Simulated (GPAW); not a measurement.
# A resonance of the F K edge of BaF2 (Frankdicksonite, Fm-3m) against bond length

The cell was scaled uniformly, with the atoms at fixed fractional places, and the F K spectrum of atom 2 (4 Ba at 2.68 Å (tetrahedral, site symmetry -43m) at V × 1) was computed each time (GPAW, LDA, full core hole (charged cell), 12-atom cell with 6.2 Å between holes, 4×4×4 k points, dipole transitions, Gaussian full width 0.9 eV up to 4 eV, rising linearly to 3.5 eV at 25 eV). One of the maxima over 12 eV that can be followed through the series is drawn at random; its energy counts from each run's own zero, the lowest empty level, and is refined by a parabola through three grid points.

| volume | nearest distance R (Å) | maximum (eV) |
| --- | --- | --- |
| V × 0.97 | 2.658 | 18.50 |
| V × 1 | 2.685 | 18.20 |
| V × 1.03 | 2.711 | ? |
| V × 1.09 | 2.763 | 17.38 |

Q: A scattering resonance should follow E = a + b/R². Fit this to the given rows and predict the maximum at V × 1.03.

With x = 1/R²: 0.14154, 0.13871 and 0.13099 Å⁻², mean 0.13708; the mean of E is 18.027 eV. Σ(x − x̄)(E − Ē) = 0.006332 and Σ(x − x̄)² = 5.964e-05, so b = 106.2 eV Å² and a = 18.027 − 106.2 × 0.13708 = 3.47 eV. The line passes the given rows within 0.00 eV. At R = 2.711 Å, x = 0.13606 and E = 17.92 eV. The run gives 17.91 eV: the interpolation misses by +0.01 eV, against a total move of 1.12 eV over the series. The offset a shouldn't be read as the rule's energy origin: the zero itself moves with volume. Over so small a range of R any smooth trend fits this form. The holes are only 6.2 Å apart, so the shape is probably not converged with cell size; no larger cell was run here. The mesh is coarse (0.25 Å⁻¹ between points), so small maxima may be mesh ripples.

Measured cost of this study's runs, whether or not they are used above (GPAW, LDA, BaF2, cutoff 500 eV), all on 2 MPI ranks of Arm Neoverse V1, shared host:

| run | atoms | k-mesh | spectrum's k-mesh | empty bands | core hole | wall time |
| --- | --- | --- | --- | --- | --- | --- |
| SCF | 3 | 7×7×7 | – | – | – | 9.8 s |
| core-level spectrum | 12 | 3×3×3 | 4×4×4 | 144 | FCH | 3.9 min |
| core-level spectrum | 12 | 3×3×3 | 4×4×4 | 140 | FCH | 4.1 min |
| core-level spectrum | 12 | 3×3×3 | 4×4×4 | 149 | FCH | 5.4 min |
| core-level spectrum | 12 | 3×3×3 | 4×4×4 | 157 | FCH | 6.4 min |

[Hosts, paths, dates, database ids (printed as entryN), source tags and the programs' standing remarks are cut or masked in the printed files.]

[Lists of maxima count a maximum above −3 eV only where it reaches 4 % of the highest in the window and stands out from its surroundings by 2 % of it (1.5 % where it reaches 55 %); shoulders and weaker maxima are passed over, and of the rest the first, up to two pre-edge ones and the few strongest are named.]
